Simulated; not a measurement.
# CsPbCl3, mode at q = (-0.5, -0.5, -0.5) of 47.9i cm⁻¹, pattern of space group no. 74: energy from the parent against largest atomic shift, fitted and tested on a withheld row

System: CsPbCl3, mode at q = (-0.5, -0.5, -0.5) of 47.9i cm⁻¹, pattern of space group no. 74, 2 Cs, 2 Pb and 6 Cl in the cell. Cell as run: a = 7.946, b = 7.946, c = 7.946 Å, angles 90.0, 60.0, 60.0°, 10 atoms. From the study “What CsPbCl3 (Pm-3m) distorts into”.

Method: DFT PBEsol, scalar-relativistic, plane waves, PAW; PAW set soft_1. Settings shared by all rows: cutoff 420 eV. Of the 4 patterns followed to their end from this parent, this one ends 0.503 meV/atom above the lowest, I4/mcm. Another end point lies within 1 meV/atom; how such a difference moves with mesh and cutoff was not tested. Each path keeps the symmetry of its pattern, so a lower phase may lie along a pattern not tried. Spin-orbit coupling is left out, which can matter for the heavy elements here.

Computed values, one withheld:

| largest atomic shift (Å) | energy from the parent (meV/atom) |
| --- | --- |
| 0 | 0.00 |
| 0.04 | -0.10 |
| 0.08 | -0.38 |
| 0.14 | -1.14 |
| 0.22 | -2.69 |
| 0.32 | -5.20 |
| 0.45 | -8.51 |
| 0.6 | ? |

Fit the rows given and predict the energy from the parent at largest atomic shift = 0.6 Å.

**Law.** Measured from the parent, where it is zero, the energy is expanded in even powers of the amplitude, as for a mode whose two signs are alike. In symbols, E = c2 u² + c4 u⁴ + c6 u⁶, with energy from the parent in meV/atom.

**Fit.** Least squares on 6 rows gives c2 = -59.9385, c4 = 90.4308 and c6 = -9.7187.

| largest atomic shift (Å) | computed | fit | computed − fit |
| --- | --- | --- | --- |
| 0.04 | -0.10 | -0.096 | -0.004 |
| 0.08 | -0.38 | -0.380 | 0.000 |
| 0.14 | -1.14 | -1.140 | 0.000 |
| 0.22 | -2.69 | -2.690 | 0.000 |
| 0.32 | -5.20 | -5.200 | 0.000 |
| 0.45 | -8.51 | -8.510 | 0.000 |

The quadratic term is negative, so the parent is unstable along this mode; the fit's minimum lies at u = 0.593 Å, 10.3 meV/atom down.

**Prediction.** At largest atomic shift = 0.6 Å the law predicts -10.311 meV/atom. The computed value is -10.12 meV/atom, 0.191 above the prediction (1.9 % of it). The row lies beyond the fitted rows, so this is an extrapolation. The miss is 110 times the rms residual of the fit, 0.002.

So the prediction fails: the law follows the fitted rows but not this one.

Measured cost of this study's runs, whether or not they are used above (PBEsol, CsPbCl3, cutoff 420 eV), all on 4 threads of Arm Neoverse V1, shared host:

| run | atoms | k-mesh | q-mesh | runs | wall time |
| --- | --- | --- | --- | --- | --- |
| SCF | 5 | 4×4×4 | – | 1 | 1.3 s |
| cell relaxation | 5 | 6×6×6 | – | 2 | 4.8 to 8.2 s each |
| DFPT phonons and Raman tensors | 5 | 6×6×6 | – | 1 | 5.2 min |
| cell relaxation | 5 | 8×8×8 | – | 1 | 7.1 s |
| DFPT phonons and Raman tensors | 5 | 8×8×8 | – | 1 | 6.5 min |
| DFPT phonons | 5 | 8×8×8 | 2×2×2 | 3 | 6.3 to 8.5 min each |
| SCF | 5 | 8×8×8 | – | 2 | 3.2 to 3.3 s each |
| SCF | 10 | 6×6×6 | – | 24 | 6.6 to 20 s each |
| cell relaxation | 10 | 6×6×6 | – | 4 | 25 to 77 s each |

[Hosts, paths, dates, database ids (printed as entryN), source tags and the programs' standing remarks are cut or masked in the printed files.]
